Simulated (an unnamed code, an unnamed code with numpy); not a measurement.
# CdBr2: band edges, effective masses and transport, part 3 of 3

Wanted: the gap, valleys, effective masses and constant-relaxation-time transport of CdBr2.

unnamed code; DFT LDA, scalar-relativistic, plane waves, PAW; PAW set soft_1.

So far. Step 5 (Band mesh and path): The path shows an indirect gap of 2.60 eV (valence top between Γ and S0, conduction bottom at Γ). The least direct gap is 2.83 eV. Step 8 (Curvature at the band edges): The refined gap is 2.603 eV, 9 meV under the value on the ground-state mesh, which misses an extremum.

The database entry behind the starting cell has ideal inner coordinates that were not refined, so it need not match the best structure at ambient conditions.

## (9) Boltzmann transport at constant relaxation time

Boltzmann transport with one relaxation time: doping only moves the chemical potential, and τ drops out of the Seebeck and Hall coefficients.

This step: DFT LDA, scalar-relativistic, plane waves, PAW; PAW set soft_1 (unnamed code with numpy post-processing).

Numbers from this step:

```
hole density-of-states mass at 300 K     : 7.91 m_e, all valleys
electron density-of-states mass at 300 K : 0.236 m_e, all valleys; rough where light
gap used                                 : 2.603 eV
```

Rigid bands, constant relaxation time; rows that the mesh does not resolve are left out; y agrees with x. Transport, by row, the first 40 of 48 rows:

| T (K) | doping (cm^-3, + holes) | mu - E_VBM (eV) | S x (uV/K) | S z (uV/K) | sigma/tau x (1/(Ω m s)) | sigma/tau z (1/(Ω m s)) | kappa_e/tau x (W/(m K s)) | kappa_e/tau z (W/(m K s)) | S² sigma/tau x (W/(m K² s)) | S² sigma/tau z (W/(m K² s)) | R_H, B along z (cm³/C) | Lorenz number (1e-8 V²/K²) | conductivity mass (m_e) | minority/majority carriers | mean S with tau ~ 1/DOS (uV/K) |
| --- | --- | --- | --- | --- | --- | --- | --- | --- | --- | --- | --- | --- | --- | --- | --- |
| 300 | -1.00e21 | 3.362 | -29.2 | -28 | 6.15e19 | 5.74e19 | 4.47e14 | 4.16e14 | 5.25e10 | 4.51e10 | -0.00626 | 2.42 | 0.468 | 1.90e-57 | -6.6 |
| 300 | -3.00e20 | 3.155 | -28.3 | -27.4 | 2.42e19 | 2.33e19 | 1.90e14 | 1.83e14 | 1.93e10 | 1.75e10 | -0.0209 | 2.62 | 0.354 | 1.90e-53 | 36.1 |
| 300 | -1.00e20 | 2.904 | -35 | -34.6 | 9.80e18 | 9.57e18 | 7.00e13 | 6.84e13 | 1.20e10 | 1.14e10 | -0.0624 | 2.38 | 0.29 | 9.00e-49 | -16.6 |
| 300 | -3.00e19 | 2.743 | -72.6 | -72.3 | 3.27e18 | 3.22e18 | 2.20e13 | 2.16e13 | 1.72e10 | 1.68e10 | -0.208 | 2.24 | 0.26 | 1.60e-45 | -44.2 |
| 300 | -1.00e19 | 2.665 | -131.9 | -131.9 | 1.14e18 | 1.12e18 | 7.02e12 | 6.92e12 | 1.98e10 | 1.95e10 | -0.625 | 2.06 | 0.249 | 9.60e-44 | -93.7 |
| 300 | -3.00e18 | 2.613 | -218.9 | -218.9 | 3.48e17 | 3.43e17 | 2.01e12 | 1.98e12 | 1.67e10 | 1.64e10 | -2.08 | 1.92 | 0.244 | 2.30e-42 | -174.5 |
| 300 | -1.00e18 | 2.579 | -308 | -308.1 | 1.17e17 | 1.15e17 | 6.57e11 | 6.46e11 | 1.11e10 | 1.09e10 | -6.25 | 1.87 | 0.243 | 2.70e-41 | -261 |
| 300 | -1.00e17 | 2.517 | -503.9 | -503.9 | 1.17e16 | 1.15e16 | 6.50e10 | 6.40e10 | 2.97e9 | 2.93e9 | -62.5 | 1.85 | 0.242 | 3.00e-39 | -455.4 |
| 300 | 1.00e17 | 0.223 | 962.7 | 958.4 | 1.75e15 | 4.09e15 | 9.57e9 | 1.92e10 | 1.62e9 | 3.76e9 | 54.7 | 1.68 | 1.11 | 3.00e-39 | 904.9 |
| 300 | 1.00e18 | 0.1635 | 764.3 | 760 | 1.75e16 | 4.09e16 | 9.57e10 | 1.92e11 | 1.02e10 | 2.36e10 | 5.47 | 1.68 | 1.11 | 3.00e-41 | 706.5 |
| 300 | 3.00e18 | 0.1351 | 669.7 | 665.4 | 5.24e16 | 1.23e17 | 2.87e11 | 5.75e11 | 2.35e10 | 5.44e10 | 1.82 | 1.68 | 1.11 | 3.30e-42 | 611.9 |
| 300 | 1.00e19 | 0.1038 | 566 | 561.7 | 1.75e17 | 4.09e17 | 9.57e11 | 1.92e12 | 5.60e10 | 1.29e11 | 0.546 | 1.68 | 1.11 | 3.00e-43 | 508.4 |
| 300 | 3.00e19 | 0.0752 | 471.7 | 467.3 | 5.24e17 | 1.23e18 | 2.87e12 | 5.75e12 | 1.17e11 | 2.68e11 | 0.182 | 1.69 | 1.12 | 3.30e-44 | 414.3 |
| 300 | 1.00e20 | 0.043 | 369.2 | 364.3 | 1.74e18 | 4.08e18 | 9.58e12 | 1.92e13 | 2.37e11 | 5.41e11 | 0.0545 | 1.69 | 1.12 | 2.80e-45 | 312.6 |
| 300 | 3.00e20 | 0.0118 | 277.8 | 271.6 | 5.17e18 | 1.22e19 | 2.88e13 | 5.74e13 | 3.99e11 | 8.96e11 | 0.0181 | 1.7 | 1.13 | 2.80e-46 | 223.4 |
| 300 | 1.00e21 | -0.0286 | 184.3 | 173.9 | 1.68e19 | 3.92e19 | 9.62e13 | 1.91e14 | 5.69e11 | 1.19e12 | 0.00532 | 1.76 | 1.16 | 1.80e-47 | 136.1 |
| 600 | -1.00e21 | 3.351 | -56 | -53.8 | 6.06e19 | 5.64e19 | 8.72e14 | 8.09e14 | 1.90e11 | 1.63e11 | -0.00631 | 2.4 | 0.476 | 1.20e-28 | 1.7 |
| 600 | -3.00e20 | 3.128 | -59.2 | -57.3 | 2.37e19 | 2.28e19 | 3.96e14 | 3.77e14 | 8.32e10 | 7.50e10 | -0.0211 | 2.77 | 0.361 | 3.10e-26 | 26.3 |
| 600 | -1.00e20 | 2.895 | -70.4 | -69.7 | 9.62e18 | 9.39e18 | 1.34e14 | 1.31e14 | 4.77e10 | 4.56e10 | -0.0627 | 2.33 | 0.295 | 8.30e-24 | -33.5 |
| 600 | -3.00e19 | 2.726 | -131.4 | -130.8 | 3.17e18 | 3.12e18 | 3.93e13 | 3.84e13 | 5.48e10 | 5.34e10 | -0.209 | 2.06 | 0.268 | 7.30e-22 | -88.4 |
| 600 | -1.00e19 | 2.632 | -209.2 | -208.8 | 1.10e18 | 1.08e18 | 1.27e13 | 1.24e13 | 4.79e10 | 4.69e10 | -0.626 | 1.93 | 0.259 | 1.30e-20 | -160.9 |
| 600 | -3.00e18 | 2.556 | -306.1 | -305.8 | 3.33e17 | 3.28e17 | 3.73e12 | 3.65e12 | 3.12e10 | 3.06e10 | -2.09 | 1.87 | 0.255 | 2.00e-19 | -255.2 |
| 600 | -1.00e18 | 2.495 | -398.8 | -398.4 | 1.11e17 | 1.10e17 | 1.24e12 | 1.21e12 | 1.77e10 | 1.74e10 | -6.26 | 1.85 | 0.254 | 1.90e-18 | -347 |
| 600 | -1.00e17 | 2.374 | -596.2 | -595.9 | 1.12e16 | 1.10e16 | 1.23e11 | 1.21e11 | 3.97e9 | 3.90e9 | -62.6 | 1.84 | 0.254 | 2.00e-16 | -544 |
| 600 | 1.00e17 | 0.5044 | 1047 | 1028 | 1.59e15 | 3.36e15 | 1.45e10 | 2.50e10 | 1.74e9 | 3.55e9 | 50 | 1.38 | 1.29 | 2.00e-16 | 1003 |
| 600 | 1.00e18 | 0.3853 | 849 | 829.6 | 1.59e16 | 3.36e16 | 1.45e11 | 2.50e11 | 1.14e10 | 2.31e10 | 5 | 1.38 | 1.29 | 2.00e-18 | 805 |
| 600 | 3.00e18 | 0.3285 | 754.3 | 735 | 4.76e16 | 1.01e17 | 4.34e11 | 7.50e11 | 2.71e10 | 5.44e10 | 1.67 | 1.38 | 1.29 | 2.20e-19 | 710.3 |
| 600 | 1.00e19 | 0.2662 | 650.6 | 631.2 | 1.59e17 | 3.36e17 | 1.45e12 | 2.50e12 | 6.72e10 | 1.34e11 | 0.5 | 1.38 | 1.29 | 2.00e-20 | 606.6 |
| 600 | 3.00e19 | 0.2092 | 556 | 536.6 | 4.76e17 | 1.01e18 | 4.34e12 | 7.49e12 | 1.47e11 | 2.90e11 | 0.167 | 1.38 | 1.29 | 2.20e-21 | 512.2 |
| 600 | 1.00e20 | 0.1462 | 452.5 | 433 | 1.58e18 | 3.34e18 | 1.45e13 | 2.50e13 | 3.25e11 | 6.27e11 | 0.0499 | 1.38 | 1.3 | 1.90e-22 | 409.1 |
| 600 | 3.00e20 | 0.0875 | 358.6 | 338.8 | 4.74e18 | 9.95e18 | 4.34e13 | 7.49e13 | 6.09e11 | 1.14e12 | 0.0166 | 1.39 | 1.31 | 2.10e-23 | 316.3 |
| 600 | 1.00e21 | 0.0185 | 257.3 | 236.4 | 1.56e19 | 3.22e19 | 1.45e14 | 2.49e14 | 1.03e12 | 1.80e12 | 0.00489 | 1.41 | 1.33 | 1.60e-24 | 218.7 |
| 900 | -1.00e21 | 3.333 | -79.1 | -75.9 | 5.91e19 | 5.49e19 | 1.26e15 | 1.17e15 | 3.70e11 | 3.16e11 | -0.00638 | 2.37 | 0.488 | 6.80e-19 | 15.7 |
| 900 | -3.00e20 | 3.094 | -91.2 | -88.2 | 2.30e19 | 2.20e19 | 5.87e14 | 5.54e14 | 1.91e11 | 1.72e11 | -0.0214 | 2.82 | 0.373 | 5.00e-17 | 13 |
| 900 | -1.00e20 | 2.873 | -110.2 | -108.7 | 9.27e18 | 9.02e18 | 2.07e14 | 1.98e14 | 1.13e11 | 1.07e11 | -0.0633 | 2.47 | 0.307 | 2.60e-15 | -49.9 |
| 900 | -3.00e19 | 2.695 | -179.6 | -178.5 | 3.04e18 | 2.98e18 | 5.84e13 | 5.65e13 | 9.81e10 | 9.49e10 | -0.21 | 2.13 | 0.28 | 8.50e-14 | -123.8 |
| 900 | -1.00e19 | 2.581 | -263 | -262 | 1.04e18 | 1.02e18 | 1.89e13 | 1.83e13 | 7.22e10 | 7.03e10 | -0.63 | 2.01 | 0.272 | 1.10e-12 | -205.9 |
| 900 | -3.00e18 | 2.477 | -362.5 | -361.7 | 3.16e17 | 3.11e17 | 5.60e12 | 5.43e12 | 4.16e10 | 4.06e10 | -2.1 | 1.96 | 0.269 | 1.40e-11 | -304.6 |
| 900 | -1.00e18 | 2.389 | -456 | -455.1 | 1.06e17 | 1.04e17 | 1.86e12 | 1.80e12 | 2.20e10 | 2.15e10 | -6.3 | 1.95 | 0.268 | 1.30e-10 | -397.8 |
| 900 | -1.00e17 | 2.208 | -653.8 | -653 | 1.06e16 | 1.04e16 | 1.86e11 | 1.80e11 | 4.53e9 | 4.44e9 | -63 | 1.94 | 0.267 | 1.40e-8 | -595.5 |

Mean of the diagonal. Seebeck coefficient against p-type doping:

| p-type doping (cm^-3) | 300 K (μV/K) | 600 K (μV/K) | 900 K (μV/K) |
| --- | --- | --- | --- |
| 1.0e17 | 961 | 1041 | 1077 |
| 1.0e18 | 763 | 842 | 878 |
| 3.0e18 | 668 | 748 | 784 |
| 1.0e19 | 565 | 644 | 680 |
| 3.0e19 | 470 | 550 | 585 |
| 1.0e20 | 368 | 446 | 482 |
| 3.0e20 | 276 | 352 | 387 |
| 1.0e21 | 181 | 250 | 284 |

Density of states against energy, zero at the valence-band maximum; read off at these points:

energy (eV), density of states (states/eV/cell) and a bar:
```
    -1.50       3.39 ##################
    -1.48       3.68 ###################
    -1.40       2.70 ##############
    -1.30       2.21 ############
    -1.20       2.22 ############
    -1.10       2.61 ##############
    -1.00       2.94 ################
    -0.90       4.10 ######################
    -0.86       4.82 #########################
    -0.80       4.69 #########################
    -0.70       4.15 ######################
    -0.60       3.31 ##################
    -0.50       4.17 ######################
    -0.40       4.93 ##########################
    -0.30       5.33 ############################
    -0.22       5.67 ##############################
    -0.20       5.59 ##############################
    -0.10       4.96 ##########################
     0.00       0.31 ##
     0.10       0.00 
     0.20       0.00 
     0.30       0.00 
     0.40       0.00 
     0.50       0.00 
     0.60       0.00 
     0.70       0.00 
     0.80       0.00 
     0.90       0.00 
     1.00       0.00 
     1.10       0.00 
     1.20       0.00 
     1.30       0.00 
     1.40       0.00 
     1.50       0.00 
     1.60       0.00 
     1.70       0.00 
     1.80       0.00 
     1.90       0.00 
     2.00       0.00 
     2.10       0.00 
     2.20       0.00 
     2.30       0.00 
     2.40       0.00 
     2.50       0.00 
     2.60       0.00 
     2.70       0.02 
     2.80       0.03 
     2.90       0.04 
     3.00       0.06 
     3.10       0.07 
     3.20       0.19 #
     3.30       0.35 ##
     3.40       0.46 ##
     3.50       0.60 ###
     3.60       0.74 ####
     3.70       0.89 #####
     3.80       1.16 ######
     3.90       1.46 ########
     4.00       2.15 ###########
     4.10       3.03 ################
```

Settings: bands on 18×18×18 points, 3239 star functions (5 a point), sums on 120×120×120; no shift of the gap.

The thermal density-of-states mass of electrons, 0.24 mₑ, agrees with 0.23 mₑ from the curvature and the valley count.

## (10) Outcome

| Quantity | Value |
| --- | --- |
| gap | 2.603 eV, indirect |
| valence-band maximum | Γ–S0 at 0.51 |
| conduction-band minimum | Γ |
| electron masses (mₑ) | 0.23, 0.23, 0.232 |
| hole masses (mₑ) | 0.437, 1.99, 9.97 |
| hole valleys | 6 |
| Seebeck coefficient at 300 K, n-type 1e19 cm⁻³ (x, y, z) | -132, -132, -132 µV/K |
| Seebeck coefficient at 300 K, p-type 1e19 cm⁻³ (x, y, z) | 566, 566, 562 µV/K |

**Reading.** CdBr2 has an indirect gap of 2.60 eV at this level, from Γ–S0 at 0.51 to Γ, with conductivity masses of 0.23 mₑ (from the curvature) for electrons and 1.0 mₑ for holes. The conduction valley is nearly isotropic. At 1e20 cm⁻³ and 300 K the power factor over τ is larger for holes, by a factor of 29; equal relaxation times are assumed, which favours heavy bands. Between 1e17 and 1e18 cm⁻³ the Seebeck coefficient of holes falls by 198 µV/K, the (k/e) ln 10 = 198 µV/K a decade of a non-degenerate gas. Semilocal functionals usually give gaps that are too small, and light masses that are too light along with them. Spin–orbit coupling is left out, which can shift and split bands of the heavier elements. The PAW files were made for PBE, whichever functional acts on the valence electrons. If the crystal is layered, the relaxed spacing and all that follows from it lack the dispersion forces that bind the layers.

Wall times in the study that this comes from, which may hold more runs than are used here (unnamed code, LDA, CdBr2, cutoff 420 eV), all on 4 threads of Arm Neoverse V1, shared host:

| run | atoms | k-mesh | q-mesh | dense mesh | runs | wall time |
| --- | --- | --- | --- | --- | --- | --- |
| SCF | 3 | 6×6×6 | – | – | 1 | 1 s |
| cell relaxation | 3 | 9×9×9 | – | – | 4 | 11 to 14 s each |
| SCF, dense-mesh levels and bands, from a saved state | 3 | 9×9×9 | – | 18×18×18 | 1 | 12 s |
| SCF and states at listed k-points, from a saved state | 3 | 9×9×9 | – | – | 5 | 2 to 5.6 s each |
| DFPT phonons | 3 | 9×9×9 | – | – | 1 | 2.2 min |
| DFPT phonons | 3 | 9×9×9 | 3×3×3 | – | 3 | 14 to 15 min each |
| SCF and states at listed k-points | 81 | 2×2×2 | – | – | 1 | 5.5 min |

Each time is that of one step. Some steps read the files of earlier runs, which need not all be listed here.

[Launcher and loader lines and one remark on files are left out of these logs.]

[Logs are printed without paths, hosts, clocks, repeated set-up lines and the standing remarks that a program may print on its own settings, such as how far it seeks lower states.]

[Hosts, paths, dates, database ids (printed as entryN), source tags and the programs' standing remarks are cut or masked in the printed files.]
